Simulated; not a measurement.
# How fast states decay through KI, part 2 of 3

How good a tunnel barrier is KI, and along which direction does it leak most?

PBE DFT, plane waves, PAW files (the session's first sound run).

So far, decay constant at the filling level, zone centre (Å⁻¹): step 3 (decaying states in the gap, plane (110), k-mesh 7×7×7) 0.269.

## Step 5: Decaying states in the gap, plane (111), k-mesh 9×9×9

Level of this step: PBE DFT, plane waves, PAW files; complex bands by layer matching along the plane's normal.

The same for the (111) plane, at (0, 0) and (0, -0.5), to see how the decay depends on direction.

Contents of input.yaml:

```yaml
crystal:
  lattice:
    - [6.0686685154, 0.0, 0.0]
    - [3.0343342577, 5.2556211015, 0.0]
    - [0.0, 3.503747401, 2.4775235468]
  atoms:
    - { symbol: K, position: [0.0, 0.0, 0.0] }
    - { symbol: I, position: [0.5, 0.0, 0.5] }
kpoints:
  mp_grid: { grid: [9, 9, 9] }
scf:
  occupations: { method: fixed }
hamiltonian:
  xc: pbe
output:
  eigenvalues: true
  transmission:
    leads: [[0, 0]]
    kpoints: [[0.0, 0.0], [0.0, -0.5]]
    e_range: [-1.0, 4.33]
    de: 0.09
```

On the command line:

```bash
$ dft run input.yaml --threads 2 --pin off --max-ram 4096MiB --backend cpu --events-out ev --progress --plain --runs-dir out
```

Numbers of over 12 decimals in the logs are rounded to 6 here.

What it wrote:

```text
basis.fft_grid_basis auto: the FFT boxes are laid along the combinations [[1, -1, 1], [0, 1, -1], [0, 0, 1]] of the cell's own vectors, 4.291, 4.291 and 4.291 Å long. The dense box has 30×30×30 points. Along the cell's own vectors, as sized, it would have 45×45×30, 2.25 times as many. basis.fft_grid_basis: typed keeps the cell's own vectors: state it where this run's energies or levels are differenced outside the engine with another run's, or held beside a run that keeps those vectors.
[...]
Crystal: 2 atoms, lattice volume = 79.020 Å³
Basis set: ecut = 420 eV, 1551 PW (Γ), FFT grids on a1−a2+a3, a2−a3, a3
Bands: 17, of which v1, the nominal top of the filled ones, is band 13 counted from 1 (12 counted from 0)
Symmetry: 48 space group operations
[...]
k-points: 35 of 729
[...]
SCF iter   1: F=—  HF=-9053.554645 eV  |F-HF|=—  |Δ(HF+E_count)|=         —  Δρ=4.78e-4  dr2=2.30e-4  ethr=1.77e-3  ⟨swp⟩=5.4  Hψ=2749  notcnv=0  defer=62
[...]
SCF iter   6: F=-9053.554218 eV  HF=-9053.554218 eV  |F-HF|=1.99e-8  |Δ(HF+E_count)|=   1.59e-8  Δρ=3.33e-6  dr2=1.42e-8  ethr=2.60e-10  ⟨swp⟩=5.6  Hψ=3407  notcnv=0
SCF 1 converged in 6 iterations: F = -9053.554218 eV  dr2 = 1.42e-8
[...]
transmission: 4 of 8 steps passed
transmission: 8 of 8 steps passed
SCF converged after 6 iterations
Free energy (F): -9053.554218 eV
[...]
Internal energy: -9053.554218 eV  (E = F + TS)
E sigma→0 (E₀):  -9053.554218 eV
Fermi energy:    3.856119 eV
[...]
--- Band table (eV; the first three rows and the last of 35) ---
  k-point 0: bands = [... 9 lower, -7.2844, 3.5145, 3.5145, 3.5145, 7.2088, 8.6481, 8.6481, 12.2461]
  k-point 1: bands = [... 9 lower, -7.1882, 3.1015, 3.3006, 3.3006, 8.0595, 9.1846, 9.1846, 11.9038]
  k-point 2: bands = [... 9 lower, -7.0174, 2.6582, 2.8702, 2.8702, 9.4809, 10.0361, 10.0361, 11.1090]
  k-point 34: bands = [... 9 lower, -6.9703, 1.8444, 2.8968, 3.6956, 9.0687, 9.6001, 11.0128, 11.2934]
--- Transmission ---
  basis      : 283 plane waves across, 4 finite elements along
  points     : 2, as listed
[...]
crystal 0  : K1I1, at the sites [0, 0], period 2.4775 Å: whole cells are its period
[...]
channels       : 0.000000e0 a spin
[...]
slowest decay  : 0.2794 /Å at (0.0000, 0.0000)
```

Elapsed: 1.7 min, on 2 threads of Arm Neoverse N1, shared host; peak memory 0.78 GiB.

This step gave:

* free energy: -9053.5542 eV
* Fermi energy: 3.856 eV
* gap on the k-mesh: 3.353 eV
* level to which the leads are filled: 1.676 eV from the Fermi level
* decay constant at the filling level, zone centre: 0.2794 Å⁻¹
* decay constant at the filling level, slowest listed point: 0.2794 Å⁻¹

K parallel (0, 0); values up to 1.5 1/Å, a degenerate pair printed once or twice; energies at which all values exceed this have no row. Table of Im kz of the slowest decaying states by energy, zero at the highest filled level on the SCF mesh:

```csv
energy (eV),decay 1 (Å⁻¹),decay 2 (Å⁻¹),decay 3 (Å⁻¹),decay 4 (Å⁻¹)
-1.00,0.400,1.08,1.46,-
-0.73,0.437,1.07,1.43,-
-0.46,0.460,1.06,1.41,-
-0.19,0.137,0.213,0.475,1.05
-0.01,0.191,0.300,0.481,1.04
0.08,0.209,0.331,0.484,1.04
0.35,0.247,0.394,0.489,1.03
0.62,0.269,0.434,0.491,1.02
0.89,0.281,0.459,0.491,1.00
1.16,0.286,0.474,0.488,0.992
1.43,0.286,0.482,0.483,0.978
1.70,0.279,0.477,0.483,0.964
1.88,0.272,0.472,0.481,0.953
2.15,0.257,0.462,0.475,0.937
2.42,0.236,0.451,0.464,0.919
2.69,0.207,0.438,0.449,0.899
2.96,0.165,0.423,0.429,0.878
3.23,0.0952,0.406,0.406,0.856
3.50,0.377,0.386,0.831,0.962
3.77,0.343,0.364,0.804,0.928
4.04,0.300,0.338,0.774,0.893
4.31,0.245,0.308,0.74,0.857
```

K parallel (0, -0.5); values up to 1.5 1/Å, a degenerate pair printed once or twice; energies at which all values exceed this have no row. Im kz of the slowest decaying states against energy, zero at the highest filled level on the SCF mesh:

| energy (eV) | decay 1 (Å⁻¹) | decay 2 (Å⁻¹) | decay 3 (Å⁻¹) | decay 4 (Å⁻¹) |
| --- | --- | --- | --- | --- |
| -1.00 | 0.476 | 0.784 | 1.03 | 1.11 |
| -0.82 | 0.493 | 0.754 | 1.01 | 1.09 |
| -0.55 | 0.510 | 0.702 | 0.995 | 1.07 |
| -0.37 | 0.517 | 0.660 | 0.984 | 1.05 |
| -0.19 | 0.160 | 0.186 | 0.523 | 0.606 |
| -0.01 | 0.283 | 0.391 | 0.503 | 0.527 |
| 0.08 | 0.115 | 0.325 | 0.462 | 0.528 |
| 0.26 | 0.219 | 0.391 | 0.484 | 0.530 |
| 0.53 | 0.300 | 0.468 | 0.504 | 0.530 |
| 0.71 | 0.335 | 0.511 | 0.512 | 0.529 |
| 0.89 | 0.360 | 0.518 | 0.527 | 0.551 |
| 1.16 | 0.386 | 0.523 | 0.523 | 0.614 |
| 1.34 | 0.397 | 0.519 | 0.525 | 0.678 |
| 1.52 | 0.403 | 0.515 | 0.525 | 0.712 |
| 1.79 | 0.405 | 0.509 | 0.522 | 0.706 |
| 1.97 | 0.401 | 0.504 | 0.520 | 0.700 |
| 2.15 | 0.395 | 0.499 | 0.516 | 0.693 |
| 2.42 | 0.379 | 0.491 | 0.510 | 0.680 |
| 2.60 | 0.364 | 0.485 | 0.504 | 0.671 |
| 2.78 | 0.346 | 0.478 | 0.498 | 0.660 |
| 3.05 | 0.313 | 0.467 | 0.487 | 0.642 |
| 3.23 | 0.284 | 0.458 | 0.479 | 0.628 |
| 3.50 | 0.230 | 0.443 | 0.465 | 0.606 |
| 3.68 | 0.180 | 0.432 | 0.455 | 0.590 |
| 3.86 | 0.102 | 0.420 | 0.443 | 0.572 |
| 4.13 | 0.399 | 0.424 | 0.542 | 0.646 |
| 4.31 | 0.383 | 0.409 | 0.520 | 0.621 |

At the listed wavevectors the last open channel is at -0.01 eV and the next at +3.41 eV on the grid. At +1.70 eV, the grid energy nearest the filling level (the middle of the gap on the SCF mesh), the slowest state at the listed wavevectors decays with κ = 0.279 Å⁻¹, its amplitude falling by e over 3.6 Å; the first such run, plane (110), gave 0.269 Å⁻¹.

## Step 6: Band edges at another level

The geometry of step 2 again, with the functional changed.

Total energies of two functionals don't compare.

This step: PBEsol DFT, plane waves, PAW files.

The edges again with PBEsol, at the same atoms.

Contents of input.yaml:

```yaml
crystal:
  lattice:
    - [4.29119666, 0.0, 0.0]
    - [0.0, 4.29119666, 0.0]
    - [0.0, 0.0, 4.29119666]
  atoms:
    - { symbol: K, position: [0.0, 0.0, 0.0] }
    - { symbol: I, position: [0.5, 0.5, 0.5] }
kpoints:
  mp_grid: { grid: [5, 5, 5] }
  band_path: { path: [VBM, CBM], npoints: 30 }
scf:
  occupations: { method: fixed }
hamiltonian:
  xc: pbesol
output:
  eigenvalues: true
```

What it wrote:

```text
[...]
Crystal: 2 atoms, lattice volume = 79.020 Å³
Basis set: ecut = 420 eV, 1551 PW (Γ)
Bands: 17, of which v1, the nominal top of the filled ones, is band 13 counted from 1 (12 counted from 0)
Symmetry: 48 space group operations
[...]
k-points: 10 of 125
[...]
SCF iter   1: F=—  HF=-8951.160064 eV  |F-HF|=—  |Δ(HF+E_count)|=         —  Δρ=2.05e-3  dr2=3.49e-3  ethr=1.77e-3  ⟨swp⟩=5.5  Hψ=782  notcnv=0  defer=15
[...]
SCF iter   6: F=-8951.158816 eV  HF=-8951.158816 eV  |F-HF|=7.45e-9  |Δ(HF+E_count)|=   4.77e-7  Δρ=2.01e-6  dr2=5.68e-9  ethr=3.85e-10  ⟨swp⟩=7.6  Hψ=894  notcnv=0
SCF 1 converged in 6 iterations: F = -8951.158816 eV  dr2 = 5.68e-9
[...]
NSCF: frozen V_eff on 20 k-points
[...]
SCF converged after 6 iterations
Free energy (F): -8951.158816 eV
[...]
Internal energy: -8951.158816 eV  (E = F + TS)
E sigma→0 (E₀):  -8951.158816 eV
Fermi energy:    3.716645 eV
[...]
--- Band table (eV; the first three rows and the last of 10) ---
  k-point 0: bands = [... 9 lower, -7.4285, 3.4086, 3.4086, 3.4086, 6.9609, 8.4523, 8.4523, 12.1510]
  k-point 1: bands = [... 9 lower, -7.3184, 2.5447, 3.4344, 3.4344, 7.7290, 8.7388, 9.3850, 12.0304]
  k-point 2: bands = [... 9 lower, -7.1439, 1.5857, 3.4764, 3.4764, 8.8481, 9.5435, 10.6698, 11.2166]
  k-point 9: bands = [... 9 lower, -6.9555, 2.1921, 2.1921, 2.2167, 9.0198, 9.4018, 9.4018, 12.0623]
```

Run time: 6.5 s. Hardware: 2 threads; peak memory 0.27 GiB; 8 s of CPU time.

Numbers from this step:

```
free energy        : -8951.1588 eV
Fermi energy       : 3.717 eV
gap on the k-mesh  : 3.244 eV
gap on path        : 3.186 eV, by band count; negative where bands overlap
direct gap on path : 3.552 eV
```

The electronic bands at the labelled points (eV, zero at the Fermi level (highest filled level under fixed occupations); # counts the bands kept):

| point | #1 | #2 | #3 | #4 | #5 | #6 | #7 |
| --- | --- | --- | --- | --- | --- | --- | --- |
| VBM | -1.68 | -1.68 | 0.06 | 3.88 | 5.67 | 6.82 | 6.82 |
| halfway | -1.41 | -1.12 | -0.18 | 4.98 | 5.47 | 6.68 | 7.49 |
| CBM | -0.31 | -0.31 | -0.31 | 3.24 | 4.74 | 4.74 | 8.43 |

The electronic bands as a text plot (rows in eV, shown from -1.7 to 6.8 only; labels by their first letter):

```
    6.6 |*                          ****
    6.3 |                               **
    5.9 |                                 ***
    5.6 |*********************************** ****
    5.2 |                       ****        ***********
    4.9 |                  *****    ******         **************
    4.5 |            ******               ***
    4.2 |       *****                        ******
    3.8 |*******                                   ****
    3.5 |                                              *******
    3.1 |                                                     ***
    2.7 |
    2.4 |
    2.0 |
    1.7 |
    1.3 |
    1.0 |
    0.6 |
    0.3 |
   -0.1 |**************************************
   -0.4 |                                      ******************
   -0.8 |                                 *************
   -1.1 |                     *****************
   -1.5 |*******************************
         V                                                      C
```

The searched edges give 3.19 eV, under the 3.24 eV of the mesh, which misses an edge.

## Step 7: Complex bands at another level

This step: PBEsol DFT, plane waves, PAW files; complex bands by layer matching along the plane's normal.

The complex bands at that level, over its own gap, at (0, 0) and (-0.5, -0.5).

Contents of input.yaml:

```yaml
crystal:
  lattice:
    - [4.29119666, 0.0, 0.0]
    - [0.0, 6.0686685154, 0.0]
    - [0.0, 3.0343342577, 3.0343342577]
  atoms:
    - { symbol: K, position: [0.0, 0.0, 0.0] }
    - { symbol: I, position: [0.5, 0.5, 0.0] }
kpoints:
  mp_grid: { grid: [7, 7, 7] }
scf:
  occupations: { method: fixed }
hamiltonian:
  xc: pbesol
output:
  eigenvalues: true
  transmission:
    leads: [[0, 0]]
    kpoints: [[0.0, 0.0], [-0.5, -0.5]]
    e_range: [-1.0, 4.19]
    de: 0.13
```

What it wrote:

```text
[...]
Crystal: 2 atoms, lattice volume = 79.020 Å³
Basis set: ecut = 420 eV, 1551 PW (Γ)
Bands: 17, of which v1, the nominal top of the filled ones, is band 13 counted from 1 (12 counted from 0)
Symmetry: 48 space group operations
[...]
k-points: 20 of 343
[...]
SCF iter   1: F=—  HF=-8951.161920 eV  |F-HF|=—  |Δ(HF+E_count)|=         —  Δρ=2.06e-3  dr2=3.53e-3  ethr=1.77e-3  ⟨swp⟩=5.3  Hψ=1562  notcnv=0  defer=35
[...]
SCF iter   6: F=-8951.160625 eV  HF=-8951.160625 eV  |F-HF|=5.86e-9  |Δ(HF+E_count)|=   3.68e-8  Δρ=2.87e-6  dr2=6.48e-9  ethr=3.85e-10  ⟨swp⟩=6.9  Hψ=1814  notcnv=0
SCF 1 converged in 6 iterations: F = -8951.160625 eV  dr2 = 6.48e-9
[...]
transmission: 4 of 8 steps passed
transmission: 8 of 8 steps passed
SCF converged after 6 iterations
Free energy (F): -8951.160625 eV
[...]
Internal energy: -8951.160625 eV  (E = F + TS)
E sigma→0 (E₀):  -8951.160625 eV
Fermi energy:    3.741731 eV
[...]
--- Band table (eV; the first three rows and the last of 20) ---
  k-point 0: bands = [... 9 lower, -7.4310, 3.4067, 3.4067, 3.4067, 6.9601, 8.4518, 8.4518, 12.1513]
  k-point 1: bands = [... 9 lower, -7.3213, 2.8288, 3.0523, 3.4414, 7.8299, 8.9024, 9.2082, 11.7402]
  k-point 2: bands = [... 9 lower, -7.1521, 2.1888, 2.4555, 3.5721, 8.7736, 9.1523, 10.8184, 11.0379]
  k-point 19: bands = [... 9 lower, -6.9358, 2.1429, 2.1429, 2.1610, 9.1102, 9.3505, 9.3505, 12.3055]
--- Transmission ---
  basis      : 235 plane waves across, 4 finite elements along
  points     : 2, as listed
[...]
crystal 0  : K1I1, at the sites [0, 0], period 3.0343 Å: whole cells are its period
[...]
channels       : 0.000000e0 a spin
[...]
slowest decay  : 0.2621 /Å at (0.0000, 0.0000)
```

It took 36 s on 2 threads; peak memory 0.52 GiB.

This step gave:

- free energy: -8951.1606 eV
- Fermi energy: 3.742 eV
- gap on the k-mesh: 3.218 eV
- level to which the leads are filled: 1.609 eV from the Fermi level
- decay constant at the filling level, zone centre: 0.2621 Å⁻¹
- decay constant at the filling level, slowest listed point: 0.2621 Å⁻¹

K parallel (0, 0); values up to 1.5 1/Å, a degenerate pair printed once or twice; energies at which all values exceed this have no row. The Im kz of the slowest decaying states by energy, zero at the highest filled level on the SCF mesh:

```
energy (eV)  decay 1 (Å⁻¹)  decay 2 (Å⁻¹)  decay 3 (Å⁻¹)  decay 4 (Å⁻¹)
      -1.00          0.451          0.737           1.04           1.19
      -0.61          0.475          0.603           1.01           1.16
      -0.22          0.107          0.149          0.484          0.646
       0.04         0.0782          0.181          0.254          0.485
       0.43          0.233          0.332          0.419          0.480
       0.82          0.257          0.374          0.469          0.510
       1.21          0.266          0.397          0.452          0.555
       1.60          0.262          0.406          0.430          0.577
       1.86          0.253          0.407          0.412          0.585
       2.25          0.229          0.379          0.401          0.588
       2.64          0.189          0.338          0.386          0.584
       3.03          0.115          0.286          0.362          0.571
       3.29          0.241          0.342          0.523          0.565
       3.68          0.137          0.301          0.443          0.546
       4.07          0.245          0.346          0.522          0.648
```

K parallel (-0.5, -0.5); values up to 1.5 1/Å, a degenerate pair printed once or twice; energies at which all values exceed this have no row. Im kz of the slowest decaying states against energy, zero at the highest filled level on the SCF mesh:

```csv
energy (eV),decay 1 (Å⁻¹),decay 2 (Å⁻¹),decay 3 (Å⁻¹),decay 4 (Å⁻¹)
-1.00,0.0172,0.449,1.29,1.30
-0.61,0.489,1.27,1.28,-
-0.22,0.508,1.24,1.27,-
0.04,0.0382,0.514,1.22,1.27
0.43,0.235,0.514,1.19,1.26
0.82,0.308,0.506,1.15,1.25
1.21,0.352,0.491,1.12,1.24
1.60,0.379,0.470,1.08,1.22
1.86,0.391,0.452,1.06,1.21
2.25,0.401,0.418,1.02,1.20
2.64,0.375,0.403,0.984,1.19
3.03,0.318,0.398,0.943,1.17
3.29,0.268,0.391,0.915,1.13
3.68,0.153,0.375,0.870,1.07
4.07,0.351,0.824,1.00,1.12
```

At the listed wavevectors the last open channel is at -0.09 eV and the next at +3.29 eV on the grid. At +1.60 eV, the grid energy nearest the filling level (the middle of the gap on the SCF mesh), the slowest state at the listed wavevectors decays with κ = 0.262 Å⁻¹, its amplitude falling by e over 3.8 Å; the first such run, plane (110), gave 0.269 Å⁻¹ over as many of its listed wavevectors.

(Continued in part 3 of 3.)

[Logs are printed without paths, hosts, clocks, repeated set-up lines and the standing remarks that a program may print on its own settings, such as how far it seeks lower states.]

[Hosts, paths, dates, database ids (printed as entryN), source tags and the programs' standing remarks are cut or masked in the printed files.]
